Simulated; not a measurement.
# Effective band structure of WSi2 with Al on a Si site, part 2 of 3

Wanted: the spectral function A(k,E) of WSi2 with Al on a Si site along the parent's path. Spin–orbit coupling is left out of the bands throughout.

DFT, PBE, plane-wave PAW, default files, scalar-relativistic.

So far. Step 2 (The host crystal): At this lattice the functional leaves a pressure of 3.3 GPa, which widens the bands against the functional's own equilibrium. Step 2 (The host crystal): The run ends at a pressure of 3.30 GPa, with forces up to 0.043 eV/Å.

### 4. Effective bands

The supercell folds the bands of 8 small cells together. Projecting each state on the small cell's wave vectors undoes that and gives the initial-state part of what angle-resolved photoemission maps, without matrix elements.

The input, input.yaml:

```yaml
crystal:
  lattice:
    - [6.4276, 0.0, 0.0]
    - [0.0, 6.4276, 0.0]
    - [0.0, 0.0, 7.8299]
  atoms:
    - { symbol: W, position: [-0.0031986738, -0.0031986738, 0.0024138391] }
    - { symbol: W, position: [0.5031986738, -0.0031986738, 0.0024138391] }
    - { symbol: W, position: [-0.0031986738, 0.5031986738, 0.0024138391] }
    - { symbol: W, position: [0.25, 0.25, 0.4945900864] }
    - { symbol: W, position: [0.5031986738, 0.5031986738, 0.0024138391] }
    - { symbol: W, position: [0.75, 0.25, 0.5000151606] }
    - { symbol: W, position: [0.25, 0.75, 0.5000151606] }
    - { symbol: W, position: [0.75, 0.75, 0.5009402463] }
    - { symbol: Si, position: [0.0006776228, 0.0006776228, 0.665984739] }
    - { symbol: Si, position: [0.4993223772, 0.0006776228, 0.665984739] }
    - { symbol: Si, position: [0.0006776228, 0.4993223772, 0.665984739] }
    - { symbol: Si, position: [0.25, 0.25, 0.1613163257] }
    - { symbol: Si, position: [0.4993223772, 0.4993223772, 0.665984739] }
    - { symbol: Si, position: [0.75, 0.25, 0.1669486142] }
    - { symbol: Si, position: [0.25, 0.75, 0.1669486142] }
    - { symbol: Si, position: [0.75, 0.75, 0.1667554147] }
    - { symbol: Si, position: [8.86248e-05, 8.86248e-05, 0.3337395127] }
    - { symbol: Si, position: [0.4999113752, 8.86248e-05, 0.3337395127] }
    - { symbol: Si, position: [8.86248e-05, 0.4999113752, 0.3337395127] }
    - { symbol: Al, position: [0.25, 0.25, 0.8310746175] }
    - { symbol: Si, position: [0.4999113752, 0.4999113752, 0.3337395127] }
    - { symbol: Si, position: [0.75, 0.25, 0.8347553282] }
    - { symbol: Si, position: [0.25, 0.75, 0.8347553282] }
    - { symbol: Si, position: [0.75, 0.75, 0.8333327399] }
kpoints:
  mp_grid: { grid: [6, 6, 4] }
scf:
  occupations: { method: fermi_dirac, width: 0.05 }
  n_extra_bands: 25
hamiltonian:
  xc: pbe
  pseudopotentials: { kind: paw }
output:
  forces: true
  stress: true
  dos:
    projected:
      site_lists:
        W: [0, 1, 2, 3, 4, 5, 6, 7]
        Si: [8, 9, 10, 11, 12, 13, 14, 15, 16, 17, 18, 20, 21, 22, 23]
        Al: [19]
    de: 0.05
    e_range: [-30, 12]
    method: { smearing: { sigma: 0.1, scheme: gaussian } }
  eigenstates:
    kpoints:
      - [0.0, 0.0, 0.0]
      - [0.08333333, 0.08333333, 0.0]
      - [0.16666667, 0.16666667, 0.0]
      - [0.25, 0.25, 0.0]
      - [0.33333333, 0.33333333, 0.0]
      - [0.41666667, 0.41666667, 0.0]
      # [... 32 more points ...]
      - [-0.30706, 0.0, 0.0]
      - [-0.168472, 0.0, 0.0]
    e_range: [-9.0, 4.0]
    unfold: { supercell_matrix: [[0, 2, 2], [2, 0, 2], [1, 1, 0]] }
```

Launch:

```sh
> dft run input.yaml --threads 2 --pin off --max-ram 6144MiB --backend cpu --events-out ev --progress --plain --runs-dir out
```

Numbers of over 12 decimals in the logs are rounded to 6 here.

Output:

```text
[...]
Crystal: 24 atoms, lattice volume = 323.485 Å³
Basis set: ecut = 420 eV, 6295 PW (Γ), exchange–correlation on 90×90×108 points (8 copies of the dense FFT grid, shifted against one another)
Bands: 113, of which v1, the nominal top of the filled ones, is band 88 counted from 1 (87 counted from 0)
Symmetry: 8 space group operations
[...]
k-points: 30 of 144 (time reversal used)
[...]
SCF iter   1: F=—  HF=-93161.173481 eV  |F-HF|=—  |Δ(HF+E_count)|=         —  Δρ=3.91e-3  dr2=4.80e-2  ethr=1.77e-3  ⟨swp⟩=6.3  Hψ=14567  notcnv=0  defer=96
[...]
SCF iter   7: F=-93161.165964 eV  HF=-93161.165964 eV  |F-HF|=3.26e-9  |Δ(HF+E_count)|=   2.89e-8  Δρ=8.58e-7  dr2=4.33e-9  ethr=5.71e-11  ⟨swp⟩=15.0  Hψ=16534  notcnv=0
SCF 1 converged in 7 iterations: F = -93161.165964 eV  dr2 = 4.33e-9
[...]
NSCF: frozen V_eff on 40 k-points
SCF converged after 7 iterations
Free energy (F): -93161.165964 eV
[...]
Internal energy: -93161.121939 eV  (E = F + TS)
E sigma→0 (E₀):  -93161.143951 eV
Entropy (-TS):   -0.044024 eV (-1.834 meV/atom)
Fermi energy:    16.351829 eV
[...]
--- Forces (eV/Å), atoms counted from 1 ---
  atom   1  W     -0.00197453    -0.00197453     0.00254465
  atom   2  W      0.00197453    -0.00197453     0.00254465
  atom   3  W     -0.00197453     0.00197453     0.00254465
  atom   4  W     -0.00000000     0.00000000     0.01841148
  atom   5  W      0.00197453     0.00197453     0.00254465
  atom   6  W      0.00000000     0.00000000    -0.00474701
  atom   7  W      0.00000000     0.00000000    -0.00474701
  atom   8  W     -0.00000000     0.00000000    -0.00690120
  atom   9  Si     0.00506931     0.00506931     0.00067816
  atom  10  Si    -0.00506931     0.00506931     0.00067816
  atom  11  Si     0.00506931    -0.00506931     0.00067816
  atom  12  Si    -0.00000000     0.00000000     0.01078953
  atom  13  Si    -0.00506931    -0.00506931     0.00067816
  atom  14  Si    -0.00000000     0.00000000     0.00291773
  atom  15  Si     0.00000000     0.00000000     0.00291773
  atom  16  Si     0.00000000     0.00000000     0.00528583
  atom  17  Si    -0.00319476    -0.00319476    -0.00201106
  atom  18  Si     0.00319476    -0.00319476    -0.00201106
  atom  19  Si    -0.00319476     0.00319476    -0.00201106
  atom  20  Al     0.00000000     0.00000000    -0.00576335
  atom  21  Si     0.00319476     0.00319476    -0.00201106
  atom  22  Si     0.00000000     0.00000000    -0.00392232
  atom  23  Si     0.00000000     0.00000000    -0.00392232
  atom  24  Si     0.00000000     0.00000000    -0.01516289
  max |Σ_I F_I| component: 3.21e-6 eV/Å
--- Stress (GPa, compression-positive) ---
        3.790869       0.000000       0.000000
        0.000000       3.790869       0.000000
        0.000000       0.000000       6.825271
  P = ⅓ Tr σ = 4.8023 GPa (48.023 kbar)
--- Band table (eV; the first three rows and the last of 30) ---
  k-point 0: bands = [... 84 lower, 16.0600, 16.0600, 16.2388, 16.2388, 17.2860, 17.4746, 18.8107, 18.8214, ... 21 higher]
  k-point 1: bands = [... 84 lower, 16.1148, 16.1439, 17.1802, 17.1802, 17.3057, 17.4493, 17.8616, 18.1459, ... 21 higher]
  k-point 2: bands = [... 84 lower, 16.2316, 16.2746, 16.7343, 17.0775, 17.3436, 17.4167, 18.2498, 18.2498, ... 21 higher]
  k-point 29: bands = [... 84 lower, 14.4102, 14.4424, 14.4424, 14.7178, 18.2794, 18.4024, 18.4398, 18.4401, ... 21 higher]
```

The job ended after 3.4 min (2 threads of Arm Neoverse V1, shared host; peak memory 1.6 GiB).

Numbers from this step:

```
pressure                                       : 4.802 GPa
zero of energy                                 : Fermi level
share of occupied states in no projected shell : 0.0166 of the occupied states in the window
DOS at the Fermi level                         : 5.412 states/eV/cell
```

A(k,E), total over k along the path and E. Zero: Fermi level.

Ten even steps from '0' (0.02 eV⁻¹) to '9' (3.52 eV⁻¹), each cell a mean:
```
962241376333222233103960000032
233111122111322332224352200033
000002210100000102222025000112
000000100100001000220014201211
200000000011111000000233732020
110000000022220000001111331311
020000000000000121002000167533
001000000000001212120000156300
003210112100012000310001422420
123233321233352111431115410242
521345310156423555445566332246
653343333332322221124662111213
332100111200220000122322332000
023200021100130012202000011100
002411123000213332120000000000
001353333101014322310000000100
002344124522121111000000000000
221003532375200000012200000010
100000122222000000111120000000
000000000001100000100011000012
000000000000100001000001000000
000000000000120001000001000001
```
Columns: k along the path (Å⁻¹) from 0 to 5.43 (not evenly spaced); rows upwards: E (eV) from -8.7 to 3.59.

Peaks of A(k,E) at the labelled points: for each region the eleven nearest the zero at most, each over 6 % of that point's highest, less those above the energy where the solved bands run out; weight and spread sum the levels within three half widths or 0.3 eV, so near peaks share levels. Peaks of the spectral function:

| point | weight on | E (eV) | A (1/eV) | weight near the peak | rms spread of levels (eV) |
| --- | --- | --- | --- | --- | --- |
| Γ | total | -6.48 | 1.438 | 0.999 | 0.098 |
| Γ | total | -3.02 | 2.907 | 3.614 | 0.295 |
| Γ | total | -2.5 | 3.283 | 3.316 | 0.28 |
| Γ | total | 0.94 | 1.611 | 0.992 | 0.037 |
| Γ | total | 3.28 | 3.892 | 3.786 | 0.164 |
| Γ | total | 3.48 | 3.809 | 3.809 | 0.17 |
| X | total | -8.18 | 0.234 | 0.114 | 0 |
| X | total | -6.64 | 1.597 | 1.029 | 0.085 |
| X | total | -5.56 | 1.906 | 1.485 | 0.19 |
| X | total | -5.18 | 1.457 | 2.45 | 0.385 |
| X | total | -4.7 | 2.048 | 1.921 | 0.259 |
| X | total | -2.9 | 1.656 | 1.018 | 0.066 |
| X | total | -1.34 | 1.598 | 0.97 | 0 |
| X | total | 3.38 | 3.417 | 2.952 | 0.145 |
| P | total | -8 | 0.258 | 0.109 | 0.038 |
| P | total | -6.24 | 3.434 | 2.891 | 0.126 |
| P | total | -2.08 | 3.223 | 2.49 | 0.191 |
| P | total | 0.4 | 1.031 | 0.974 | 0.184 |
| P | total | 0.7 | 1.002 | 0.965 | 0.173 |
| P | total | 3.3 | 1.62 | 1.006 | 0.067 |
| N | total | -5.36 | 1.386 | 0.961 | 0.112 |
| N | total | -4.46 | 1.421 | 0.988 | 0.12 |
| N | total | -2.44 | 2.93 | 1.976 | 0.095 |
| N | total | -0.12 | 1.607 | 0.995 | 0.031 |
| N | total | 3.06 | 2.408 | 1.971 | 0.161 |
| M | total | -3.52 | 1.65 | 1.028 | 0.079 |
| M | total | -2.22 | 1.702 | 1.008 | 0.027 |
| M | total | -0.2 | 4.459 | 3.911 | 0.143 |
| M | total | 1.12 | 1.691 | 0.993 | 0.038 |
| S | total | -8.48 | 0.409 | 0.655 | 0.205 |
| S | total | -7.38 | 1.582 | 1.035 | 0.118 |
| S | total | -2.64 | 2.163 | 2.346 | 0.215 |
| S | total | -2.32 | 2.505 | 2.946 | 0.26 |
| S | total | 0 | 1.644 | 1.008 | 0.063 |
| S | total | 2.14 | 1.712 | 0.999 | 0.059 |
| S | total | 2.86 | 1.598 | 1.062 | 0.154 |

The DOS has structure finer than the step of the table below, so its rows give means over 1 eV, whole bins alone (the curve runs from -15.4 to 3.52 eV). Peaks (eV: height): total -5.9: 10.5, -3.9: 13.5, -2.1: 38.1, 2.8: 23.2; W 5d -2.1: 19.9, 2.8: 11.1; Si 3p -5.9: 6.25, -4.0: 4.91, -2.1: 14.9, 2.8: 5.26; Si 3s -10.7: 2.67, -9.0: 3.68, -7.9: 2.87, 2.8: 3.27; W 6s -11.8: 0.652, -5.9: 0.537, -3.9: 0.899, 2.8: 1.46.

* holds the states left over by the projection beside any projected weight of its own. The DOS by E, zero at the Fermi level; means over each step; 7 of 8 lines; values in states/eV/cell:

| E (eV) | total | W 5d | Si 3p | Si 3s | W 6s | W 6p* | Al 3p |
| --- | --- | --- | --- | --- | --- | --- | --- |
| -14 | 0.0926 | 2.7e-4 | 0.00344 | 0.0495 | 0.0370 | 1.2e-4 | 4.3e-4 |
| -13 | 1.59 | 0.0126 | 0.226 | 0.813 | 0.476 | 0.00951 | 0.0282 |
| -12 | 2.82 | 0.0726 | 0.700 | 1.38 | 0.522 | 0.0375 | 0.0724 |
| -11 | 4.06 | 0.256 | 1.24 | 1.95 | 0.393 | 0.0764 | 0.103 |
| -10 | 5.12 | 0.639 | 1.62 | 2.27 | 0.333 | 0.0912 | 0.116 |
| -9 | 6.89 | 1.39 | 1.91 | 3.06 | 0.244 | 0.118 | 0.115 |
| -8 | 6.05 | 1.44 | 1.95 | 2.20 | 0.161 | 0.0893 | 0.0988 |
| -7 | 5.21 | 1.35 | 2.33 | 0.986 | 0.286 | 0.0583 | 0.0743 |
| -6 | 8.47 | 2.15 | 4.99 | 0.531 | 0.439 | 0.119 | 0.188 |
| -5 | 7.03 | 1.98 | 3.64 | 0.760 | 0.313 | 0.129 | 0.173 |
| -4 | 10.3 | 4.14 | 3.92 | 1.17 | 0.576 | 0.263 | 0.149 |
| -3 | 15.1 | 8.00 | 4.93 | 1.15 | 0.372 | 0.434 | 0.154 |
| -2 | 26.4 | 14.1 | 9.75 | 0.911 | 0.154 | 0.919 | 0.533 |
| -1 | 8.33 | 5.25 | 2.19 | 0.305 | 0.0219 | 0.277 | 0.240 |
| 0 | 4.67 | 3.76 | 0.631 | 0.0560 | 0.00702 | 0.159 | 0.0571 |
| 1 | 4.92 | 2.49 | 1.40 | 0.691 | 0.0458 | 0.208 | 0.0672 |
| 2 | 11.6 | 5.47 | 3.00 | 1.60 | 0.471 | 0.830 | 0.146 |
| 3 | 18.6 | 8.66 | 4.21 | 2.41 | 1.41 | 1.54 | 0.217 |

Sums over each group's atoms; a table of it gives point samples, which can step over narrow peaks. The DOS of the group by E, zero at the Fermi level; values in states/eV:

| E (eV) | W: W 5d | Si: Si 3p | Si: Si 3s | W: W 6s | Al: Al 3p | Al: Al 3s |
| --- | --- | --- | --- | --- | --- | --- |
| -14 | 0 | 0 | 2.7e-4 | 2.1e-4 | 0 | 9.8e-6 |
| -13 | 0.0106 | 0.221 | 0.849 | 0.507 | 0.0290 | 0.0198 |
| -12 | 0.0626 | 0.677 | 1.37 | 0.506 | 0.0796 | 0.0237 |
| -11 | 0.206 | 1.10 | 1.79 | 0.358 | 0.110 | 0.0324 |
| -10 | 0.626 | 1.69 | 2.38 | 0.345 | 0.127 | 0.0505 |
| -9 | 1.56 | 1.99 | 3.36 | 0.239 | 0.118 | 0.0370 |
| -8 | 1.52 | 2.09 | 2.25 | 0.190 | 0.129 | 0.141 |
| -7 | 1.42 | 2.40 | 1.06 | 0.270 | 0.0634 | 0.154 |
| -6 | 2.48 | 5.66 | 0.552 | 0.469 | 0.225 | 0.0468 |
| -5 | 2.25 | 4.11 | 0.793 | 0.318 | 0.183 | 0.0444 |
| -4 | 4.90 | 4.64 | 1.56 | 0.758 | 0.192 | 0.0753 |
| -3 | 7.54 | 4.67 | 1.25 | 0.383 | 0.151 | 0.0872 |
| -2 | 16.2 | 12.0 | 0.954 | 0.157 | 0.607 | 0.131 |
| -1 | 4.89 | 1.77 | 0.286 | 0.0205 | 0.190 | 0.0294 |
| 0 | 4.22 | 0.638 | 0.0320 | 0.00548 | 0.0639 | 0.00294 |
| 1 | 2.89 | 1.66 | 0.851 | 0.0405 | 0.0924 | 0.0284 |
| 2 | 5.56 | 3.22 | 1.60 | 0.539 | 0.164 | 0.0542 |
| 3 | 9.64 | 4.73 | 2.89 | 1.21 | 0.236 | 0.142 |

This run's widths, added to any smearing of the DOS itself: Gaussian 0.45 eV, Lorentzian 0.1 eV. Table of intensity by binding energy, zero at the Fermi level; values in % of the maximum within 13 eV:

| binding energy (eV) | 21.2 eV | 100 eV | 150 eV | 1486.7 eV | 5414.7 eV |
| --- | --- | --- | --- | --- | --- |
| -1.0 | 0.572 | 0.513 | 0.475 | 0.571 | 0.576 |
| -0.5 | 1.54 | 1.22 | 1.00 | 1.51 | 1.54 |
| 0.0 | 17.1 | 11.9 | 8.33 | 16.5 | 16.8 |
| 0.5 | 30.8 | 22.8 | 17.3 | 29.9 | 30.4 |
| 1.0 | 31.6 | 27.3 | 24.3 | 31.3 | 31.5 |
| 1.5 | 44.0 | 44.6 | 45.1 | 44.0 | 43.9 |
| 2.0 | 88.8 | 90.9 | 92.2 | 88.9 | 88.6 |
| 2.5 | 85.8 | 84.1 | 83.0 | 86.1 | 86.3 |
| 3.0 | 46.5 | 47.7 | 49.0 | 48.0 | 48.3 |
| 3.5 | 32.2 | 35.8 | 38.7 | 34.2 | 34.6 |
| 4.0 | 27.6 | 35.3 | 41.2 | 30.3 | 30.6 |
| 4.5 | 14.8 | 22.4 | 28.0 | 16.9 | 16.9 |
| 5.0 | 13.9 | 24.3 | 31.7 | 16.0 | 15.7 |
| 5.5 | 15.0 | 28.2 | 37.4 | 17.0 | 16.5 |
| 6.0 | 14.5 | 28.0 | 37.3 | 16.4 | 16.0 |
| 6.5 | 10.9 | 21.1 | 28.3 | 13.1 | 12.9 |
| 7.0 | 9.19 | 17.7 | 24.1 | 11.8 | 11.6 |
| 7.5 | 7.56 | 15.1 | 20.9 | 10.5 | 10.2 |
| 8.0 | 9.49 | 20.5 | 29.1 | 14.0 | 13.7 |
| 8.5 | 8.48 | 20.6 | 30.3 | 13.7 | 13.3 |
| 9.0 | 9.49 | 23.2 | 34.3 | 15.8 | 15.4 |
| 9.5 | 7.67 | 21.8 | 33.1 | 13.9 | 13.6 |
| 10.0 | 4.48 | 16.5 | 25.9 | 9.44 | 9.26 |
| 10.5 | 2.98 | 13.8 | 22.3 | 7.42 | 7.35 |
| 11.0 | 1.74 | 12.3 | 20.4 | 6.32 | 6.32 |
| 11.5 | - | 10.1 | 17.0 | 5.13 | 5.32 |
| 12.0 | - | 8.21 | 14.1 | 4.23 | 4.58 |
| 12.5 | - | 5.99 | 10.4 | 3.24 | 3.71 |
| 13.0 | - | 4.10 | 7.25 | 2.39 | 2.87 |
| 13.5 | - | 1.82 | 3.25 | 1.16 | 1.45 |
| 14.0 | - | 0.304 | 0.505 | 0.197 | 0.227 |
| 14.5 | - | 0.143 | 0.219 | 0.0933 | 0.0989 |
| 15.0 | - | 0.106 | 0.158 | 0.0712 | 0.0740 |

Maxima picked by a test of local sharpness, so broad peaks and shoulders can be missing; peaks within 0.45 eV of a curve's cut are left out. Valence peaks, by row:

| photon energy (eV) | binding energy (eV) | height (% of the maximum within 13 eV) | main shell | its share (%) |
| --- | --- | --- | --- | --- |
| 21.2 | 9.1 | 9.72 | W 5d | 91.7 |
| 21.2 | 7.85 | 9.763 | W 5d | 93.08 |
| 21.2 | 5.75 | 15.44 | W 5d | 93.23 |
| 21.2 | 2.25 | 100 | W 5d | 97.8 |
| 21.2 | 0.4 | 30.98 | W 5d | 99.17 |
| 100 | 9.15 | 23.66 | Si 3s | 48.62 |
| 100 | 5.8 | 29.94 | Si 3p | 62.11 |
| 100 | 3.9 | 35.78 | W 5d | 45.84 |
| 100 | 2.2 | 100 | W 5d | 57.78 |
| 150 | 10.6 | 22.59 | Si 3s | 58.88 |
| 150 | 9.15 | 34.97 | Si 3s | 59.73 |
| 150 | 5.8 | 39.91 | Si 3p | 75.9 |
| 150 | 3.95 | 41.47 | Si 3p | 55.37 |
| 150 | 2.2 | 100 | Si 3p | 60.21 |
| 1487 | 9.15 | 16.19 | W 5d | 52.37 |
| 1487 | 7.9 | 14.22 | W 5d | 60.7 |
| 1487 | 5.75 | 17.42 | W 5d | 78.69 |
| 1487 | 2.25 | 100 | W 5d | 93.18 |
| 1487 | 0.45 | 30.05 | W 5d | 97.28 |
| 5415 | 9.15 | 15.82 | W 5d | 54.84 |
| 5415 | 7.9 | 13.84 | W 5d | 63.85 |
| 5415 | 5.75 | 16.95 | W 5d | 82.76 |
| 5415 | 2.25 | 100 | W 5d | 95.34 |
| 5415 | 0.45 | 30.55 | W 5d | 97.91 |

(Continued in part 3 of 3.)

[Logs are printed without paths, hosts, clocks, repeated set-up lines and the standing remarks that a program may print on its own settings, such as how far it seeks lower states.]

[Hosts, paths, dates, database ids (printed as entryN), source tags and the programs' standing remarks are cut or masked in the printed files.]

[Maps of the electrostatic potential energy from the program leave out the sawtooth potential of an applied field or a dipole correction, so their vacuum need not be flat; work functions include it.]
